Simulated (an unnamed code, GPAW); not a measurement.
## Energy-loss spectra of GeBr2 (model structure) at finite momentum

What would EELS show for GeBr2 (model structure) at finite q? The structure is a model built here, which may or may not match a known phase. The cell is first relaxed with the unnamed code.

Method: DFT, RPBE, plane-wave PAW (GPAW data sets), scalar-relativistic, RPA, finite momentum transfer, in GPAW 26.7.0.

Report form: the programs' logs are mostly left out.

**1. Starting point**

The cell holds 3 atoms: 2 Br and 1 Ge. Its edges and angles: a = 3.775 Å, b = 3.775 Å, c = 30.007 Å, α = 90.0°, β = 90.0°, γ = 120.0°. All I replaced by Br in a single layer of GeI2. Vacuum lies along c. The height across the vacuum is the one that the program set for its solve, not the one typed.

**2. Relaxation**

The structure was built or cut out here, so it is relaxed before any spectrum is computed.

This step: DFT, RPBE, plane-wave PAW, default files, scalar-relativistic, relaxation (unnamed code).

Contents of input.yaml:

```yaml
crystal:
  lattice:
    - [3.7751105509, 2.9e-09, 0.0]
    - [-1.887555278, 3.2693416378, 0.0]
    - [0.0, 0.0, 19.395]
  atoms:
    - { symbol: Br, position: [0.0, 0.0, 0.58000178] }
    - { symbol: Br, position: [0.6666666667, 0.3333333333, 0.41999822] }
    - { symbol: Ge, position: [0.3333333333, 0.6666666667, 0.5] }
  periodic: [true, true, false]
kpoints:
  mp_grid: { grid: [7, 7, 1] }
scf:
  occupations: { method: fermi_dirac, width: 0.05 }
hamiltonian:
  xc: rpbe
output:
  forces: true
  stress: true
relax:
  f_tol: 0.02
  max_steps: 50
  cell: {}
```

Run with:

```
> dft run input.yaml --threads 1 --pin off --max-ram 4096MiB --backend cpu --events-out ev --progress --plain --runs-dir out
```

The job ended after 34 s (1 thread of Arm Neoverse V1, shared host; peak memory 0.54 GiB).

With the open boundary the program solves in a cell lengthened to 30.0 Å along the normal; volumes below are of that cell.

Relaxation path:

```tsv
step	energy less that of the first step (eV)	largest force component (eV/Å)	volume (Å³)
1	0.0000	1.3750	370.34
2	-0.3867	0.0076	383.23
3	-0.5077	0.0081	411.44
4	-0.5511	0.0060	439.58
5	-0.5520	0.0021	444.37
6*	-0.5561	0.0023	444.37
7	-0.5564	0.0005	446.61
8*	-0.5564	0.0006	446.61
```

Relaxation steps marked * repeat the geometry before them on a plane-wave basis chosen anew for their cell, so energy and pressure can jump there.

Forces are held to the 12 operations that the run works with; a distortion that breaks them can't arise in this run.

```tsv
cell as run	before	after	change
a (Å)	3.775	4.146	+9.8 %
b (Å)	3.775	4.146	+9.8 %
```

The atoms that moved most (Å, along periodic axes as changes of fractional coordinates times the final cell, across vacuum about the mean position):

```tsv
atom	dx	dy	dz	length
Br2	0.000	0.000	-0.054	0.054
Br1	0.000	0.000	0.054	0.054
```

The relaxed structure:

```xyz
3
Lattice="4.1456 0.0000 0.0000 -2.0728 3.5902 0.0000 0.0000 0.0000 30.0065" Properties=species:S:1:pos:R:3
Br    0.0000    0.0000   11.3034
Br    2.0728    1.1967    8.0916
Ge    0.0000    2.3935    9.6975
```

The relaxation ends with a largest force component of 5.6e-4 eV/Å.

**3. Ground state**

First the ground state: is it a metal or has it a gap?

This step: DFT, RPBE, plane-wave PAW (GPAW data sets), scalar-relativistic, ground state (GPAW 26.7.0).

The cell differs from the one that the last finished run ended in (c 30.007 → 19.395 Å).

Contents of gs.py:

```python
from ase import Atoms
from ase.dft.bandgap import bandgap
from gpaw import GPAW, PW, FermiDirac

atoms = Atoms(['Br', 'Br', 'Ge'],
              cell=[[4.145635358615, 0.000000003217, 0.000000000000],
                    [-2.072817682093, 3.590225533779, 0.000000000000],
                    [0.000000000000, 0.000000000000, 19.395000000000]],
              scaled_positions=[[0.000000000000, 0.000000000000, 0.582801877300],
                                [0.666666666667, 0.333333333333, 0.417198122700],
                                [0.333333333333, 0.666666666667, 0.500000000000]],
              pbc=[True, True, False])
atoms.calc = GPAW(mode=PW(500), xc='RPBE', kpts={'size': (6, 6, 1), 'gamma': True},
                  occupations=FermiDirac(0.05), maxiter=150, txt='gs.txt')
print('energy (eV)', atoms.get_potential_energy())
print('Fermi level (eV)', atoms.calc.get_fermi_level())
print('valence electrons', atoms.calc.get_number_of_electrons())
print('gap (eV)', bandgap(atoms.calc, output=None)[0])
print('direct gap (eV)', bandgap(atoms.calc, direct=True, output=None)[0])
atoms.calc.write('gs.gpw')
```

Run with:

```
> OMP_NUM_THREADS=1 python gs.py
```

Numbers from this step:

- energy: -8.773 eV
- Fermi energy: -2.651 eV
- gap on the k-mesh: 2.430 eV
- direct gap on the mesh: 2.921 eV
- electrons: 18

There is a gap, 2.43 eV on this mesh (points off the mesh can give less).

**4. Bands for the response**

At the fixed density, many empty bands are solved on the mesh of the response, since the spectrum sums over them.

This step: DFT, RPBE, plane-wave PAW (GPAW data sets), scalar-relativistic, bands at fixed density (GPAW 26.7.0).

Contents of nscf.py:

```python
from ase.dft.bandgap import bandgap
from gpaw import GPAW, FermiDirac

calc = GPAW('gs.gpw').fixed_density(kpts={'size': (18, 18, 1), 'gamma': True}, nbands=59, convergence={'bands': 53},
                                    occupations=FermiDirac(0.001), txt='nscf.txt')
print('gap (eV)', bandgap(calc, output=None)[0])
print('direct gap (eV)', bandgap(calc, direct=True, output=None)[0])
print('top band over the Fermi level (eV)', min(calc.get_eigenvalues(kpt=k)[52] for k in range(len(calc.get_ibz_k_points()))) - calc.get_fermi_level())
calc.write('full.gpw', mode='all')
```

Run with:

```
> OMP_NUM_THREADS=1 python nscf.py
```

Numbers from this step:

* direct gap on the mesh: 2.906 eV

**5. Loss at finite momentum**

At finite momentum transfer the loss function −Im 1/ε shows plasmons and single-particle transitions.

This step: DFT, RPBE, plane-wave PAW (GPAW data sets), scalar-relativistic, RPA, finite momentum transfer (GPAW 26.7.0).

Contents of eels.py:

```python
import numpy as np
from gpaw.response.df import DielectricFunction

df = DielectricFunction('full.gpw', frequencies={'type': 'nonlinear', 'domega0': 0.03, 'omega2': 8},
                        ecut=50,
                        eta=0.1,
                        nbands=53,
                        truncation='2D',
                        txt='df.txt')
for i, q_c in enumerate([[0.0555555556, 0.0000000000, 0.0000000000], [0.1666666667, 0.0000000000, 0.0000000000], [0.3333333333, 0.0000000000, 0.0000000000], [0.5000000000, 0.0000000000, 0.0000000000], [0.7777777778, 0.0000000000, 0.0000000000], [1.0000000000, 0.0000000000, 0.0000000000]]):
    df.get_eels_spectrum(xc='RPA', q_c=np.array(q_c), filename=f'eels_{i}.csv')
```

Run with:

```
> OMP_NUM_THREADS=1 python eels.py
```

This step gave:

```
centre of weight of the strongest loss peak in the window : 6.406 eV
```

The loss function −Im 1/ε(q,E) has structure finer than the step of the table below, so its rows give means over 0.5 eV, whole bins alone (the curve runs from 0 to 17.5 eV). Peaks (eV: height): q = 0.10 Å⁻¹ 6.39: 4.38, 12.59: 0.878; q = 0.29 Å⁻¹ 6.87: 1.30, 13.25: 0.541; q = 0.58 Å⁻¹ 7.32: 0.595, 11.56: 0.281, 16.44: 0.362; q = 0.88 Å⁻¹ 7.73: 0.329, 8.64: 0.214; q = 1.36 Å⁻¹ 7.04: 0.0934, 8.89: 0.168, 12.75: 0.139.

The momentum lies along (0.87, 0.50, 0.00); shown as far as the bands summed reach, 17 eV; for a sheet the height is as the program scales it. Loss function −Im 1/ε(q,E) against energy loss; means over each step:

```tsv
energy loss (eV)	q = 0.10 Å⁻¹	q = 0.29 Å⁻¹	q = 0.58 Å⁻¹	q = 0.88 Å⁻¹	q = 1.36 Å⁻¹
0.5	0.00145	5.3e-4	2.9e-4	2.0e-4	1.2e-4
1.0	0.00306	0.00111	5.9e-4	4.1e-4	2.6e-4
1.5	0.00501	0.00177	9.4e-4	6.6e-4	4.2e-4
2.0	0.00769	0.00262	0.00139	9.8e-4	6.5e-4
2.5	0.0124	0.00394	0.00232	0.00152	0.00152
3.0	0.0328	0.00774	0.00446	0.00428	0.00292
3.5	0.0869	0.0223	0.00871	0.00910	0.00560
4.0	0.182	0.0409	0.0185	0.0149	0.0110
4.5	0.286	0.0602	0.0323	0.0270	0.0191
5.0	0.622	0.127	0.0676	0.0515	0.0355
5.5	0.813	0.174	0.0658	0.0621	0.0392
6.0	1.23	0.178	0.0792	0.0599	0.0561
6.5	3.10	0.547	0.163	0.102	0.0674
7.0	0.666	1.15	0.435	0.136	0.0847
7.5	0.424	0.667	0.512	0.284	0.0655
8.0	0.390	0.336	0.272	0.203	0.0580
8.5	0.279	0.226	0.187	0.186	0.0809
9.0	0.382	0.240	0.206	0.151	0.141
9.5	0.525	0.266	0.167	0.133	0.0845
10.0	0.671	0.317	0.161	0.143	0.0814
10.5	0.664	0.361	0.176	0.127	0.0967
11.0	0.554	0.381	0.208	0.134	0.0952
11.5	0.478	0.398	0.259	0.152	0.0998
12.0	0.462	0.327	0.216	0.159	0.111
12.5	0.796	0.385	0.200	0.157	0.136
13.0	0.660	0.521	0.244	0.167	0.130
13.5	0.496	0.527	0.294	0.174	0.115
14.0	0.474	0.483	0.300	0.182	0.111
14.5	0.409	0.504	0.327	0.202	0.109
15.0	0.357	0.441	0.324	0.209	0.110
15.5	0.328	0.429	0.322	0.215	0.118
16.0	0.309	0.413	0.327	0.217	0.121
16.5	0.273	0.388	0.354	0.229	0.128
17.0	0.229	0.330	0.341	0.230	0.132
```

**6. What came out**

- centre of weight of the strongest loss peak in the window (loss at finite momentum, q = 0.10 per Å): 6.41 eV

**Reading.** At q = 0.10 Å⁻¹ the loss function has distinct maxima near 6.4 eV, 10.1 eV and 12.5 eV. Heights and fine structure depend on the k-mesh and the broadening typed. The window ends at 17 eV, and stronger loss can lie above it. Excitons are missing, and the RPBE gap sets the onset of loss too low as a rule.

[Machine, clock and banner lines and Python warnings are left out of the logs.]

[Logs are printed without paths, hosts, clocks, repeated set-up lines and the standing remarks that a program may print on its own settings, such as how far it seeks lower states.]

[Hosts, paths, dates, database ids (printed as entryN), source tags and the programs' standing remarks are cut or masked in the printed files.]
